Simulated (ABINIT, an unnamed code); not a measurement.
# Quasiparticle gap of CdCl2 (P-4m2) in ABINIT

Aim: the G0W0 gap of CdCl2 (P-4m2) on LDA, step by step.

Main program and level: ABINIT 10.8.3; LDA and many-body steps on it, plane waves.

## 1. Set-up

It takes space group P-4m2 (No. 115, tetragonal). Conventional cell: a = 4.077 Å, b = 4.077 Å, c = 5.347 Å, α = 90.00°, β = 90.00°, γ = 90.00°. Nearest to Cd lie 4 Cl at 2.49 Å. Nearest to Cl lie 2 Cd at 2.49 Å. Farther neighbours and most contacts between anions are not listed.

As a file:

```cif
data_structure
_symmetry_space_group_name_H-M 'P 1'
_symmetry_Int_Tables_number 1
_cell_length_a 4.0771
_cell_length_b 4.0771
_cell_length_c 5.3466
_cell_angle_alpha 90.000
_cell_angle_beta 90.000
_cell_angle_gamma 90.000
_cell_volume 88.87
loop_
_atom_site_label
_atom_site_type_symbol
_atom_site_fract_x
_atom_site_fract_y
_atom_site_fract_z
_atom_site_occupancy
Cd1 Cd 0.50000 0.50000 0.50000 1
Cl2 Cl 0.00000 0.50000 0.23115 1
Cl3 Cl 0.50000 0.00000 0.76885 1
```

The cell and positions are those that the Materials Project relaxed with its own functionals (PBE, PBE+U or r2SCAN), kept fixed.

## 2. Ground state

This step: ABINIT 10.8.3; DFT, LDA, plane waves, norm-conserving pseudopotentials.

The ground-state density comes first.

Contents of run.abi:

```
acell 3*1.0 Angstrom
rprim 
  4.077075690000 0.000000000000 0.000000000000
  0.000000000000 4.077075690000 0.000000000000
  0.000000000000 0.000000000000 5.346555530000
ntypat 2
znucl 48 17
natom 3
typat 1 2 2
xred 
  0.500000000000 0.500000000000 0.500000000000
  0.000000000000 0.500000000000 0.231148640000
  0.500000000000 0.000000000000 0.768851360000
pp_dirpath "pseudos"
pseudos "Cd.upf, Cl.upf"
ecut 47
ngkpt 6 6 4
nshiftk 1
shiftk 0 0 0
kptopt 1
chksymbreak 0
nband 22
occopt 1
tolvrs 1e-10
nstep 60
prtwf 0
optforces 0
optstress 0
indata_prefix "in"
outdata_prefix "out"
tmpdata_prefix "tmp"
```

Run with:

```console
$ OMP_NUM_THREADS=1 mpirun -n 4 abinit run.abi > log
```

Numbers of over 12 decimals in the logs are rounded to 6 here.

Log:

```text
.Version 10.8.3 of ABINIT. v10.8.2 released Aug 2026.

 Symmetries : space group P-4 m 2 (#115); Bravais tP (primitive tetrag.)
================================================================================
 Values of the parameters that define the memory need of the present run
     intxc =       0    ionmov =       0      iscf =       7    lmnmax =       6
     lnmax =       6     mgfft =      64  mpssoang =       3    mqgrid =    3119
     natom =       3  nloc_mem =       1    nspden =       1   nspinor =       1
    nsppol =       1      nsym =       8    n1xccc =    2501    ntypat =       2
    occopt =       1   xclevel =       1
-    mband =          22        mffmem =           1         mkmem =           8
       mpw =        9262          nfft =      147456          nkpt =          30
================================================================================
  Rough estimation (10% accuracy) of disk space for files :
================================================================================

--------------------------------------------------------------------------------
------------- Echo of variables that govern the present computation ------------
--------------------------------------------------------------------------------
 -outvars: echo values of preprocessed input variables --------
            acell      1.8897261259E+00  1.8897261259E+00  1.8897261259E+00 Bohr

      chksymbreak           0
             ecut      4.70000000E+01 Hartree
-          fftalg         312

              ixc       -1012
              kpt      0.00000000E+00  0.00000000E+00  0.00000000E+00
                       1.66666667E-01  0.00000000E+00  0.00000000E+00
                       3.33333333E-01  0.00000000E+00  0.00000000E+00
                       5.00000000E-01  0.00000000E+00  0.00000000E+00
                       1.66666667E-01  1.66666667E-01  0.00000000E+00
                       3.33333333E-01  1.66666667E-01  0.00000000E+00
                       5.00000000E-01  1.66666667E-01  0.00000000E+00
                       3.33333333E-01  3.33333333E-01  0.00000000E+00
                       5.00000000E-01  3.33333333E-01  0.00000000E+00
   [... 19 further rows ...]
                       5.00000000E-01  3.33333333E-01  5.00000000E-01
                       5.00000000E-01  5.00000000E-01  5.00000000E-01
         kptrlatt        6    0    0      0    6    0      0    0    4
          kptrlen      4.04141027E+01
P           mkmem           8
            natom           3
            nband          22
            ngfft          48      48      64
             nkpt          30
            nstep          60
             nsym           8
           ntypat           2
              occ      2.000000  2.000000  2.000000  2.000000  2.000000  2.000000
                       2.000000  2.000000  2.000000  2.000000  2.000000  2.000000
                       2.000000  2.000000  2.000000  2.000000  2.000000  0.000000
                       0.000000  0.000000  0.000000  0.000000
        optforces           0
        optstress           0
            prtwf           0
            rprim      4.0770756900E+00  0.0000000000E+00  0.0000000000E+00
[...]
spgroup         115

           tolvrs      1.00000000E-10

             xred      5.0000000000E-01  5.0000000000E-01  5.0000000000E-01
[...]
znucl       48.00000   17.00000

================================================================================

 chkinp: Checking input parameters for consistency.

================================================================================
== DATASET  1 ==================================================================
-   mpi_nproc: 4, omp_nthreads: 1 (-1 if OMP is not activated)

--- !DatasetInfo
iteration_state: {dtset: 1, }
dimensions: {natom: 3, nkpt: 30, mband: 22, nsppol: 1, nspinor: 1, nspden: 1, mpw: 9262, }
cutoff_energies: {ecut:  47.0, pawecutdg:  -1.0, }
electrons: {nelect:   3.40000000E+01, charge:   0.00000000E+00, occopt:   1.00000000E+00, tsmear:   1.00000000E-02, }

 Real(R)+Recip(G) space primitive vectors, cartesian coordinates (Bohr,Bohr^-1):
 R(1)=  7.7045564  0.0000000  0.0000000  G(1)=  0.1297933  0.0000000  0.0000000
 R(2)=  0.0000000  7.7045564  0.0000000  G(2)=  0.0000000  0.1297933  0.0000000
 R(3)=  0.0000000  0.0000000 10.1035257  G(3)=  0.0000000  0.0000000  0.0989754
 Unit cell volume ucvol=  5.9974720E+02 bohr^3
 Angles (23,13,12)=  9.00000000E+01  9.00000000E+01  9.00000000E+01 degrees

 getcut: wavevector=  0.0000  0.0000  0.0000  ngfft=  48  48  64
         ecut(hartree)=     47.000   => boxcut(ratio)=   2.01874

--- Pseudopotential description ------------------------------------------------
- Cd Generated using ONCVPSP code by D. R. Hamann
- 48.00000  20.00000  180309                  znucl, zion, pspdat
12 -1012 2 -1 1336                            pspcod,pspxc,lmax,lloc,mmax
     nproj     2     2     2
  pspatm : epsatm=   23.37058476
         --- l  ekb(1:nproj) -->
[...]
pspatm: atomic psp has been read  and splines computed

- Cl Generated using ONCVPSP code by D. R. Hamann
- 17.00000   7.00000  180309                  znucl, zion, pspdat
12 -1012 2 -1 1016                            pspcod,pspxc,lmax,lloc,mmax
     nproj     2     2     2
  pspatm : epsatm=    8.88507506
         --- l  ekb(1:nproj) -->
[...]
pspatm: atomic psp has been read  and splines computed

   1.39878499E+03                                ecore*ucvol(ha*bohr**3)
--------------------------------------------------------------------------------

_setup2: Arith. and geom. avg. npw (full set) are    9230.896    9230.887

================================================================================

--- !BeginCycle
iteration_state: {dtset: 1, }
solver: {iscf: 7, nstep: 60, nline: 4, wfoptalg: 0, }
tolerances: {tolvrs: 1.00E-10, }

     iter   Etot(hartree)      deltaE(h)  residm     vres2
 ETOT  1  -201.65649138445    -2.017E+02 4.707E+00 2.442E+04
 ETOT  2  -203.71820473464    -2.062E+00 1.137E+00 3.533E+04
 ETOT  3  -207.62755326479    -3.909E+00 3.161E-01 4.469E+03
 ETOT  4  -207.95039549166    -3.228E-01 6.657E-02 2.241E+03
 ETOT  5  -208.10017233156    -1.498E-01 1.154E-02 7.907E+02
 ETOT  6  -208.16259546100    -6.242E-02 3.952E-03 2.410E+02
 ETOT  7  -208.18289849342    -2.030E-02 4.460E-03 5.064E+01
 ETOT  8  -208.18776473503    -4.866E-03 3.328E-03 7.210E+00
 ETOT  9  -208.18846432727    -6.996E-04 5.075E-03 7.783E-01
 ETOT 10  -208.18854741057    -8.308E-05 1.566E-03 1.896E-04
 ETOT 11  -208.18854759274    -1.822E-07 3.558E-04 6.276E-06
 ETOT 12  -208.18854759463    -1.885E-09 4.586E-04 1.006E-05
 ETOT 13  -208.18854759590    -1.271E-09 2.018E-04 1.287E-06
 ETOT 14  -208.18854759601    -1.055E-10 2.261E-04 1.574E-08
 ETOT 15  -208.18854759601    -4.178E-12 1.257E-04 9.379E-10
 ETOT 16  -208.18854759601     3.553E-12 2.063E-05 2.328E-10
 ETOT 17  -208.18854759601    -3.695E-13 7.738E-05 6.693E-11

 At SCF step   17       vres2   =  6.69E-11 < tolvrs=  1.00E-10 =>converged.

--- !ResultsGS
iteration_state: {dtset: 1, }
comment   : Summary of ground state results
lattice_vectors:
- [  7.7045564,   0.0000000,   0.0000000, ]
- [  0.0000000,   7.7045564,   0.0000000, ]
- [  0.0000000,   0.0000000,  10.1035257, ]
lattice_lengths: [   7.70456,    7.70456,   10.10353, ]
lattice_angles: [ 90.000,  90.000,  90.000, ] # degrees, (23, 13, 12)
lattice_volume:   5.9974720E+02
convergence: {deltae: -3.695E-13, res2:  6.693E-11, residm:  7.738E-05, diffor:  0.000E+00, }
etotal    :  -2.08188548E+02
entropy   :   0.00000000E+00
fermie    :   5.08637623E-04
cartesian_stress_tensor: null
pressure_GPa: null
xred      :
- [  5.0000E-01,   5.0000E-01,   5.0000E-01, Cd]
- [  0.0000E+00,   5.0000E-01,   2.3115E-01, Cl]
- [  5.0000E-01,   0.0000E+00,   7.6885E-01, Cl]
cartesian_forces: null
force_length_stats: {min: null, max: null, mean: null, }

 Integrated electronic density in atomic spheres:
 ------------------------------------------------
 Atom  Sphere_radius  Integrated_density
[...]
2        2.00000          5.02669485
    3        2.00000          5.02669485
================================================================================

 ----iterations are completed or convergence reached----

 Mean square residual over all n,k,spin=   14.843E-08; max=  77.382E-06
 reduced coordinates (array xred) for    3 atoms
       0.500000000000      0.500000000000      0.500000000000
       0.000000000000      0.500000000000      0.231148640000
       0.500000000000      0.000000000000      0.768851360000
 rms dE/dt=  0.0000E+00; max dE/dt=  0.0000E+00; dE/dt below (all hartree)
    1       0.000000000000      0.000000000000      0.000000000000
    2       0.000000000000      0.000000000000      0.000000000000
    3       0.000000000000      0.000000000000      0.000000000000

 cartesian coordinates (angstrom) at end:
    1      2.038538     2.038538     2.673278
    2      0.000000     2.038538     1.235849
    3      2.038538     0.000000     4.110706
 length scales=  1.889726125908  1.889726125908  1.889726125908 bohr
              =  1.000000000000  1.000000000000  1.000000000000 angstroms
 prteigrs : about to open file out_EIG
 Fermi (or HOMO) energy (hartree) =   0.00051   Average Vxc (hartree)=  -0.31991
 Eigenvalues (hartree) for nkpt=  30  k points:
 kpt#   1, nband= 22, wtk=  0.00694, kpt=  0.0000  0.0000  0.0000 (reduced coord)
  -3.67799   -2.25137   -2.25052   -2.25052   -0.49035   -0.47495   -0.24296   -0.24296
  -0.23437   -0.23127   -0.22602   -0.09128   -0.04882   -0.04882   -0.00297    0.00051
   0.00051    0.10011    0.21149    0.29271    0.34388    0.34388
 prteigrs : prtvol=0 or 1, do not print more k-points.

--- !EnergyTerms
iteration_state     : {dtset: 1, }
comment             : Components of total free energy in Hartree
kinetic             :  7.25033964347265E+01
hartree             :  8.15525647131358E+01
xc                  : -3.29349488438488E+01
Ewald energy        : -9.92106006037047E+01
psp_core            :  2.33229096517980E+00
local_psp           : -2.40711031405798E+02
non_local_psp       :  8.27978114430327E+00
total_energy        : -2.08188547596006E+02
total_energy_eV     : -5.66509898062472E+03
band_energy         : -2.56767706724149E+01

== END DATASET(S) ==============================================================
================================================================================

 -outvars: echo values of variables after computation  --------
           etotal     -2.0818854760E+02
            nband          22
             nkpt          30
          spgroup         115
 [... the other variables as echoed above ...]

 Calculation completed.
```

Elapsed: 74 s, on 4 MPI ranks of Arm Neoverse V1, shared host; peak memory 0.49 GiB.

This step gave:

| Quantity | Value |
| --- | --- |
| total energy | -5665.0990 eV |
| gap | 2.710 eV |
| k of the valence top | 0, 0, 0 |
| k of the conduction bottom | 0, 0, 0 |
| least direct gap | 2.710 eV |

The gap is direct, at Γ.

(Continued in part 2 of 3.)

[Paths, hosts, dates, memory and timing lines, banners, echoed tables and standing remarks are left out of the program output.]

[Logs are printed without paths, hosts, clocks, repeated set-up lines and the standing remarks that a program may print on its own settings, such as how far it seeks lower states.]

[Runs of the session that timed out or met a known fault of the program may be left out.]

[Hosts, paths, dates, database ids (printed as entryN), source tags and the programs' standing remarks are cut or masked in the printed files.]

[G0W0 gaps are taken among the corrected bands and points alone; a level outside them can change the order at an edge.]

[Where the unnamed code stands beside ABINIT at settings called matched, ABINIT's density can come from a denser mesh and the files from another edition; pairs whose starting gaps differed by over 0.03 eV were left out, so agreement reads better than it is.]
